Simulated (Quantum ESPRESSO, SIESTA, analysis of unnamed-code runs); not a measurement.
# Where H_i (bond centre, by As) puts its levels in AlAs (F-43m) (SIESTA)

Question: at which Fermi levels does H_i (bond centre, by As) in AlAs (F-43m) change its charge? Model: a cell of 54 host atoms with 1 H put in.

Method: SIESTA numerical-orbital DFT, PBEsol, DZP basis, PseudoDojo 0.4.1 potentials converted to PSML; charged supercells in a uniform background, point-charge correction with alignment at far sites, in SIESTA 5.4.2.

## Step 1: Starting point

The cell holds 55 atoms: 27 Al, 27 As and 1 H. Cell: a = 12.091 Å, b = 12.091 Å, c = 12.091 Å, α = 59.9°, β = 59.9°, γ = 59.9°. It derives from AlAs (space group F-43m). Nearest the centre at fractional (0.375, 0.375, 0.542): H55 at 0.00 Å, Al29 at 1.23 Å, As28 at 1.23 Å, Al45 at 3.10 Å, Al33 at 3.10 Å, As12 at 3.10 Å, As24 at 3.10 Å, As30 at 3.11 Å.

Coordinates:

```xyz
55
Lattice="0.0079 8.5500 8.5500 8.5500 0.0079 8.5500 8.5500 8.5500 0.0079" Properties=species:S:1:pos:R:3 pbc="T T T"
Al    0.0004    0.0004    0.0004
As    1.4252    1.4252    1.4252
Al    2.8504    2.8504    0.0030
As    4.2752    4.2752    1.4278
Al    5.7004    5.7004    0.0056
As    7.1252    7.1252    1.4305
Al    2.8504    0.0030    2.8504
As    4.2752    1.4278    4.2752
Al    5.7004    2.8530    2.8530
As    7.1252    4.2778    4.2778
Al    8.5503    5.7030    2.8556
As    9.9752    7.1278    4.2805
Al    5.7004    0.0056    5.7004
As    7.1252    1.4305    7.1252
Al    8.5503    2.8556    5.7030
As    9.9752    4.2805    7.1278
Al   11.4003    5.7056    5.7056
As   12.8252    7.1304    7.1304
Al    0.0030    2.8504    2.8504
As    1.4278    4.2752    4.2752
Al    2.8530    5.7004    2.8530
As    4.2778    7.1252    4.2778
Al    5.7030    8.5503    2.8556
As    7.1278    9.9752    4.2805
Al    2.8530    2.8530    5.7004
As    4.2778    4.2778    7.1252
Al    5.7030    5.7030    5.7030
As    7.1278    7.1278    7.1278
Al    8.5530    8.5530    5.7056
As    9.9778    9.9778    7.1304
Al    5.7030    2.8556    8.5503
As    7.1278    4.2805    9.9752
Al    8.5530    5.7056    8.5530
As    9.9778    7.1304    9.9778
Al   11.4029    8.5556    8.5556
As   12.8278    9.9804    9.9804
Al    0.0056    5.7004    5.7004
As    1.4305    7.1252    7.1252
Al    2.8556    8.5503    5.7030
As    4.2805    9.9752    7.1278
Al    5.7056   11.4003    5.7056
As    7.1304   12.8252    7.1304
Al    2.8556    5.7030    8.5503
As    4.2805    7.1278    9.9752
Al    5.7056    8.5530    8.5530
As    7.1304    9.9778    9.9778
Al    8.5556   11.4029    8.5556
As    9.9804   12.8278    9.9804
Al    5.7056    5.7056   11.4003
As    7.1304    7.1304   12.8252
Al    8.5556    8.5556   11.4029
As    9.9804    9.9804   12.8278
Al   11.4056   11.4056   11.4056
As   12.8304   12.8304   12.8304
H     7.8404    7.8404    6.4167
```

The host's dielectric constants go in as inputs: 10.53 for the electrons alone, 12.59 with the ions, from a response run on this crystal (DFPT, PBEsol, Quantum ESPRESSO) at that run's own cell.

The cell's shortest repeat is 12.1 Å.

The primitive cell was relaxed at this level beforehand, to 46.23 Å³.

The defect-free supercell was relaxed beforehand, from displaced atoms: they ended at most 0.01 Å from the sites they started about, so the symmetric structure holds.

## Step 2: Band edges

Levels are counted from the valence top, which comes from the unit cell, dense mesh; the energy of the host comes from the defect-free supercell at the defects' own k-points, so that the host's part of the sampling error cancels.

Contents of host.fdf:

```
SystemName                      AlAs
SystemLabel                     host
NumberOfSpecies                 2
NumberOfAtoms                   2
%block ChemicalSpeciesLabel
  1   13 Al
  2   33 As
%endblock ChemicalSpeciesLabel
LatticeConstant                 1.0 Ang
%block LatticeVectors
     0.002620000     2.849984000     2.849984000
     2.849984000     0.002620000     2.849984000
     2.849984000     2.849984000     0.002620000
%endblock LatticeVectors
AtomicCoordinatesFormat         Fractional
%block AtomicCoordinatesAndAtomicSpecies
     0.000068741     0.000068741     0.000068741  1
     0.249926875     0.249926875     0.249926875  2
%endblock AtomicCoordinatesAndAtomicSpecies
%block kgrid.MonkhorstPack
   10   0   0  0.00
    0  10   0  0.00
    0   0  10  0.00
%endblock kgrid.MonkhorstPack
XC.Functional                   GGA
XC.Authors                      PBEsol
PAO.BasisSize                   DZP
PAO.EnergyShift                 0.005 Ry
Mesh.Cutoff                     300 Ry
OccupationFunction              FD
ElectronicTemperature           0.01 eV
MaxSCFIterations                150
SCF.MustConverge                true
SCF.Mixer.Method                Pulay
SCF.Mixer.Weight                0.2
SCF.Mixer.History               10
SCF.DM.Tolerance                1.0e-4
SCF.H.Tolerance                 1.0e-3 eV
WriteForces                     true
Charge.Mulliken                 end
```

Started as:

```
> OMP_NUM_THREADS=1 siesta host.fdf > host.out
```

Output:

```text
Version         : 5.4.2

                           ***********************
                           *  WELCOME TO SIESTA  *
                           ***********************

[...]
reinit: Reading from file host.fdf

reinit: -----------------------------------------------------------------------
reinit: System Name: AlAs
reinit: -----------------------------------------------------------------------
reinit: System Label: host
reinit: -----------------------------------------------------------------------

initatom: Reading input for the pseudopotentials and atomic orbitals ----------
Species number:   1 Atomic number:   13 Label: Al
Species number:   2 Atomic number:   33 Label: As

[... pseudopotential checks and orbital generation ...]

prinput: Basis input

PAO.BasisType split

%block ChemicalSpeciesLabel
    1   13 Al                      # Species index, atomic number, species label
    2   33 As                      # Species index, atomic number, species label
%endblock ChemicalSpeciesLabel

%block PAO.Basis                 # Define Basis set
# WARNING: This information might be incomplete!
[...]
(Free)E + p*V (eV/cell)    -2945.8793
Target enthalpy (eV/cell)    -2945.8670
[...]
siesta: Final energy (eV):
siesta:  Band Struct. =    -477.781106
siesta:       Kinetic =    2094.732736
siesta:       Hartree =    1025.460157
siesta:         Exch. =    -629.533925
siesta:         Corr. =     -39.760155
siesta:   Exch.-corr. =    -669.294080
siesta:  Ion-electron =   -4159.135716
siesta:       Ion-ion =   -1237.630123
siesta:         Total =   -2945.867026
siesta:         Fermi =      -4.866409
[...]
siesta: Stress tensor (static) (eV/Ang**3):
siesta:     0.000267   -0.000277   -0.000277
siesta:    -0.000277    0.000267   -0.000277
siesta:    -0.000277   -0.000277    0.000267
[...]
siesta: Cell volume =         46.233628 Ang**3
[...]
siesta: Pressure (static):
siesta:                Solid            Molecule  Units
siesta:          -0.00000290         -0.00000292  Ry/Bohr**3
siesta:          -0.00026654         -0.00026794  eV/Ang**3
siesta:          -0.42704974         -0.42929517  kBar
[...]
mulliken: Qtot =       18.000

Mulliken Atomic Populations:
Atom #   charge [q] valence [e]  Species
     1    -0.460703    3.460703  Al
     2     0.460703   14.539297  As
 Total     0.000000

Job completed
```

It took 19 s on 1 MPI rank of Arm Neoverse V1, shared host; peak memory 0.2 GiB.

The gap at this level is 1.52 eV.

Test of the sampling: at one point at (¼, ¼, ¼) the host's energy lies 98 meV an atom above its value on the primitive cell's dense mesh, too far, so all defect runs take a 2×2×2 mesh.

## Step 3: Relaxing each charge state

Each state starts from the atoms near the defect displaced at random, so that no symmetry of the ideal site is imposed. An odd electron count needs spin polarisation, and the total moment is held fixed to keep the state apart from its neighbours in spin. Charge 0 is shown in full.

Contents of defect.fdf:

```
SystemName                      Al27As27H
SystemLabel                     defect
NumberOfSpecies                 3
NumberOfAtoms                   55
%block ChemicalSpeciesLabel
  1   13 Al
  2   33 As
  3    1 H
%endblock ChemicalSpeciesLabel
LatticeConstant                 1.0 Ang
%block LatticeVectors
     0.007860000     8.549952000     8.549952000
     8.549952000     0.007860000     8.549952000
     8.549952000     8.549952000     0.007860000
%endblock LatticeVectors
AtomicCoordinatesFormat         Fractional
%block AtomicCoordinatesAndAtomicSpecies
     0.000022914     0.000022914     0.000022914  1
     0.083308958     0.083308958     0.083308958  2
     0.000022914     0.000022914     0.333356247  1
     0.083308958     0.083308958     0.416642292  2
     0.000022914     0.000022914     0.666689580  1
     0.083308958     0.083308958     0.749975625  2
     0.000022914     0.333356247     0.000022914  1
     0.083308958     0.416642292     0.083308958  2
     0.000022914     0.333356247     0.333356247  1
     0.087809351     0.413377769     0.417159315  2
    -0.003166035     0.333545746     0.671315685  1
     0.083860638     0.416398874     0.753931471  2
     0.000022914     0.666689580     0.000022914  1
     0.083308958     0.749975625     0.083308958  2
     0.000022914     0.666689580     0.333356247  1
     0.086602256     0.750193111     0.417813098  2
     0.002674647     0.669253094     0.665950833  1
     0.083308958     0.749975625     0.749975625  2
     0.333356247     0.000022914     0.000022914  1
     0.416642292     0.083308958     0.083308958  2
     0.333356247     0.000022914     0.333356247  1
     0.420920214     0.080188317     0.414397986  2
     0.333430985     0.002843597     0.661918064  1
     0.414282373     0.080714496     0.750260988  2
     0.333356247     0.333356247     0.000022914  1
     0.416642292     0.416642292     0.083308958  2
     0.331415012     0.330495919     0.338079151  1
     0.413862264     0.421339478     0.414536561  2
     0.328306291     0.335446363     0.668210201  1
     0.412923436     0.414889732     0.751629968  2
     0.333356247     0.666689580     0.000022914  1
     0.416642292     0.749975625     0.083308958  2
     0.336442373     0.661932596     0.334788646  1
     0.413665264     0.750639879     0.414466314  2
     0.329723765     0.665909778     0.671211399  1
     0.416642292     0.749975625     0.749975625  2
     0.666689580     0.000022914     0.000022914  1
     0.749975625     0.083308958     0.083308958  2
     0.666689580     0.000022914     0.333356247  1
     0.747049354     0.085532344     0.420193617  2
     0.671647269    -0.001073510     0.664044474  1
     0.749975625     0.083308958     0.749975625  2
     0.666689580     0.333356247     0.000022914  1
     0.749975625     0.416642292     0.083308958  2
     0.669144515     0.328403758     0.335146933  1
     0.754964349     0.415402559     0.415395122  2
     0.662890753     0.337399264     0.665254133  1
     0.749975625     0.416642292     0.749975625  2
     0.666689580     0.666689580     0.000022914  1
     0.749975625     0.749975625     0.083308958  2
     0.666689580     0.666689580     0.333356247  1
     0.749975625     0.749975625     0.416642292  2
     0.666689580     0.666689580     0.666689580  1
     0.749975625     0.749975625     0.749975625  2
     0.378286121     0.374169081     0.537297315  3
%endblock AtomicCoordinatesAndAtomicSpecies
%block kgrid.MonkhorstPack
    2   0   0  0.50
    0   2   0  0.50
    0   0   2  0.50
%endblock kgrid.MonkhorstPack
XC.Functional                   GGA
XC.Authors                      PBEsol
PAO.BasisSize                   DZP
PAO.EnergyShift                 0.005 Ry
Mesh.Cutoff                     300 Ry
Spin                            polarized
%block DM.InitSpin
    28   0.200
    29   0.200
    33   0.200
    45   0.200
    55   0.200
%endblock DM.InitSpin
Spin.Fix                        true
Spin.Total                      1.0
OccupationFunction              FD
ElectronicTemperature           0.01 eV
MaxSCFIterations                150
SCF.MustConverge                true
SCF.Mixer.Method                Pulay
SCF.Mixer.Weight                0.1
SCF.Mixer.History               10
SCF.DM.Tolerance                3.0e-4
SCF.H.Tolerance                 3.0e-3 eV
WriteForces                     true
Charge.Mulliken                 end
SaveRho                         true
SaveElectrostaticPotential      true
Charge.Hirshfeld                end
Charge.Voronoi                  end
MD.TypeOfRun                    Broyden
MD.Steps                        90
MD.MaxForceTol                  0.04 eV/Ang
MD.MaxDispl                     0.15 Ang
WriteCoorStep                   true
AtomCoorFormatOut               Fractional
```

Started as:

```
> OMP_NUM_THREADS=1 siesta defect.fdf > defect.out
```

Output:

```text
Version         : 5.4.2

                           ***********************
                           *  WELCOME TO SIESTA  *
                           ***********************

[...]
reinit: Reading from file defect.fdf

reinit: -----------------------------------------------------------------------
reinit: System Name: Al27As27H
reinit: -----------------------------------------------------------------------
reinit: System Label: defect
reinit: -----------------------------------------------------------------------

[...]
initatom: Reading input for the pseudopotentials and atomic orbitals ----------
Species number:   1 Atomic number:   13 Label: Al
Species number:   2 Atomic number:   33 Label: As
Species number:   3 Atomic number:    1 Label: H

[... pseudopotential checks and orbital generation ...]

prinput: Basis input

PAO.BasisType split

%block ChemicalSpeciesLabel
    1   13 Al                      # Species index, atomic number, species label
    2   33 As                      # Species index, atomic number, species label
    3    1 H                       # Species index, atomic number, species label
%endblock ChemicalSpeciesLabel

%block PAO.Basis                 # Define Basis set
# WARNING: This information might be incomplete!
Al                    2                    # Species label, number of l-shells
 n=3   0   2                         # n, l, Nzeta
   6.641      4.635
   1.000      1.000
 n=3   1   2 P   1                   # n, l, Nzeta, Polarization, NzetaPol
   8.738      6.223
   1.000      1.000
As                    4                    # Species label, number of l-shells
 n=4   0   2                         # n, l, Nzeta
   5.233      3.543
   1.000      1.000
 n=4   1   2                         # n, l, Nzeta
[...]
n=3   2   1                         # n, l, Nzeta
   2.743
   1.000
 n=4   2   1                         # n, l, Nzeta
   6.885
   1.000
H                     1                    # Species label, number of l-shells
 n=1   0   2 P   1                   # n, l, Nzeta, Polarization, NzetaPol
[...]
%endblock PAO.Basis

prinput: ----------------------------------------------------------------------

coor:   Atomic-coordinates input format  =     Fractional

[...]
siesta: System type = bulk

initatomlists: Number of atoms, orbitals, and projectors:     55   842   977

[... echo of the settings ...]

siesta: k-grid: Number of k-points = 4
siesta: k-points from Monkhorst-Pack grid
siesta: k-cutoff (effective) =    12.080 Ang
siesta: k-point supercell and displacements
siesta: k-grid:     2     0     0      0.500
siesta: k-grid:     0     2     0      0.500
siesta: k-grid:     0     0     2      0.500

diag: Algorithm                                     = D&C
diag: Absolute tolerance                            =  0.100E-15
diag: Orthogonalization factor                      =  0.100E-05

superc: Internal auxiliary supercell:     3 x     3 x     3  =      27
superc: Number of atoms, orbitals, and projectors:   1485  22734  26379

                     ====================================
                        Begin Broyden opt. move =      0
                     ====================================

[...]
superc: Internal auxiliary supercell:     3 x     3 x     3  =      27
superc: Number of atoms, orbitals, and projectors:   1485  22734  26379

outcell: Unit cell vectors (Ang):
        0.007860    8.549952    8.549952
        8.549952    0.007860    8.549952
        8.549952    8.549952    0.007860

outcell: Cell vector modules (Ang)   :   12.091461   12.091461   12.091461
outcell: Cell angles (23,13,12) (deg):     59.9392     59.9392     59.9392
outcell: Cell volume (Ang**3)        :   1248.3080
[...]
Initializing Density Matrix...

[...]
DM filled with atomic data (user-defined):

InitMesh: MESH = 108 x 108 x 108 = 1259712
InitMesh: Mesh cutoff (required, used) =   300.000   330.434 Ry

[...]
1   1.00000
New DM after history re-use:

[...]
iscf     Eharris(eV)        E_KS(eV)     FreeEng(eV)     dDmax     Ef_up Ef_dn(eV) dHmax(eV)
[...]
scf:    2   -79551.847514   -79551.858607   -79551.858607  0.001665 -3.631701 -5.257023  0.224232
[...]
scf:    3   -79551.864622   -79551.863661   -79551.863661  0.001326 -3.624853 -5.258252  0.006708
[...]
scf:    4   -79551.863703   -79551.863686   -79551.863686  0.000103 -3.624899 -5.258955  0.002525
     spin moment: {S} , |S| = {        0.0        0.0    1.00000 }     1.00000

SCF Convergence by DM+H criterion
[...]
SCF cycle converged after 4 iterations

[...]
siesta: E_KS(eV) =           -79551.8637

siesta: Atomic forces (eV/Ang):
     1    0.004914    0.001912   -0.000561
     2    0.001372    0.002024    0.003392
     3   -0.001793   -0.000379   -0.004373
     4    0.001232    0.000129   -0.001710
     5   -0.002295    0.007425   -0.005869
     6   -0.000703    0.001565   -0.000967
[...]
53   -0.003260   -0.000364   -0.001761
    54   -0.001176   -0.002584    0.009160
    55    0.007899   -0.011757   -0.036153
   Tot   -0.019835   -0.028169    0.015403
   Max    0.036153
   Res    0.007567    sqrt( Sum f_i^2 / 3N )
   Max    0.036153    constrained

Stress tensor Voigt[x,y,z,yz,xz,xy] (kbar):       -5.53       -5.39       -4.85        2.59        2.63       -0.72
[...]
outcoor: Relaxed atomic coordinates (fractional):
   -0.00005198   -0.00039408    0.00083806   1       1  Al
    0.08311662    0.08311638    0.08382390   2       2  As
    0.00017051    0.00002092    0.33344184   1       3  Al
    0.08348062    0.08335085    0.41672090   2       4  As
   -0.00021103    0.00069871    0.66638034   1       5  Al
    0.08276931    0.08300607    0.75084838   2       6  As
    0.00017706    0.33260935    0.00170959   1       7  Al
    0.08291946    0.41686193    0.08422542   2       8  As
    0.00026218    0.33325754    0.33391877   1       9  Al
    0.08330366    0.41645931    0.41783963   2      10  As
   -0.00130802    0.33219433    0.66753957   1      11  Al
    0.07501143    0.41972574    0.75333526   2      12  As
[...]
0.66707433    0.66690297   -0.00018335   1      49  Al
    0.74990142    0.75013221    0.08331774   2      50  As
    0.66708741    0.66699528    0.33292213   1      51  Al
    0.75048231    0.74976347    0.41657484   2      52  As
    0.66675439    0.66697184    0.66630908   1      53  Al
    0.74987988    0.75011402    0.74993889   2      54  As
    0.37843743    0.36993238    0.53934306   3      55  H

[...]
siesta: Final energy (eV):
siesta:  Band Struct. =  -12930.432545
siesta:       Kinetic =   56576.150224
siesta:       Hartree =   27707.620094
[...]
siesta:         Exch. =  -17006.718200
siesta:         Corr. =   -1074.826261
[...]
siesta:   Exch.-corr. =  -18081.544460
siesta:  Ion-electron = -112372.006140
siesta:       Ion-ion =  -33382.083404
[...]
siesta:         Total =  -79551.863686
siesta:      Fermi_up =      -3.624899
siesta:      Fermi_dn =      -5.258955

siesta: Stress tensor (static) (eV/Ang**3):
siesta:    -0.003449   -0.000451    0.001644
siesta:    -0.000451   -0.003365    0.001617
siesta:     0.001644    0.001618   -0.003025

siesta: Cell volume =       1248.307959 Ang**3

siesta: Pressure (static):
siesta:                Solid            Molecule  Units
siesta:           0.00003572          0.00003635  Ry/Bohr**3
siesta:           0.00327971          0.00333731  eV/Ang**3
siesta:           5.25467020          5.34696393  kBar

[...]
mulliken: Qtot =      244.000

[...]
mulliken: Qtot =      243.000

Mulliken Atomic Populations:
Atom #   charge [q] valence [e]      Sz [e]  Species
     1    -0.462030    3.462030    0.013734  Al
     2     0.466676   14.533324    0.004925  As
     3    -0.455243    3.455243    0.019078  Al
     4     0.466827   14.533173    0.003025  As
     5    -0.464043    3.464043    0.013393  Al
     6     0.466420   14.533580    0.001867  As
     7    -0.436890    3.436890    0.044079  Al
     8     0.466571   14.533429    0.004928  As
     9    -0.455221    3.455221    0.016140  Al
    10     0.459368   14.540632    0.003201  As
    11    -0.467946    3.467946    0.015903  Al
    12     0.469390   14.530610    0.011802  As
[...]
49    -0.474527    3.474527    0.018709  Al
    50     0.466380   14.533620    0.002143  As
    51    -0.461608    3.461608    0.013340  Al
    52     0.456150   14.543850    0.002236  As
    53    -0.471881    3.471881    0.012394  Al
    54     0.455450   14.544550    0.002749  As
    55    -0.097462    1.097462    0.014088  H
 Total    -0.000000                1.000000

[...]
Job completed
```

It took 1.7 h on 1 MPI rank; peak memory 1.6 GiB.

The steps and moves of this run count from the displaced start.

(Part 1 of 2 ends here.)

[Logs are printed without paths, hosts, clocks, repeated set-up lines and the standing remarks that a program may print on its own settings, such as how far it seeks lower states.]

[Hosts, paths, dates, database ids (printed as entryN), source tags and the programs' standing remarks are cut or masked in the printed files.]

[For some hosts the program warned that the k-mesh of the response run may be too coarse for force constants and the static dielectric constant; such warnings are not shown here.]

[Charge tables in the logs are Mulliken or Hirshfeld populations, whose sizes and signs can differ; where basis functions stand at a vacancy, SIESTA counts their charge against the missing atom's valence.]

[In relaxation paths of CP2K, step 0 can be the structure after the first move, since the trajectory file begins there, and the last row can be the final structure solved once more.]

[This study's Quantum ESPRESSO runs used version 7.5.]
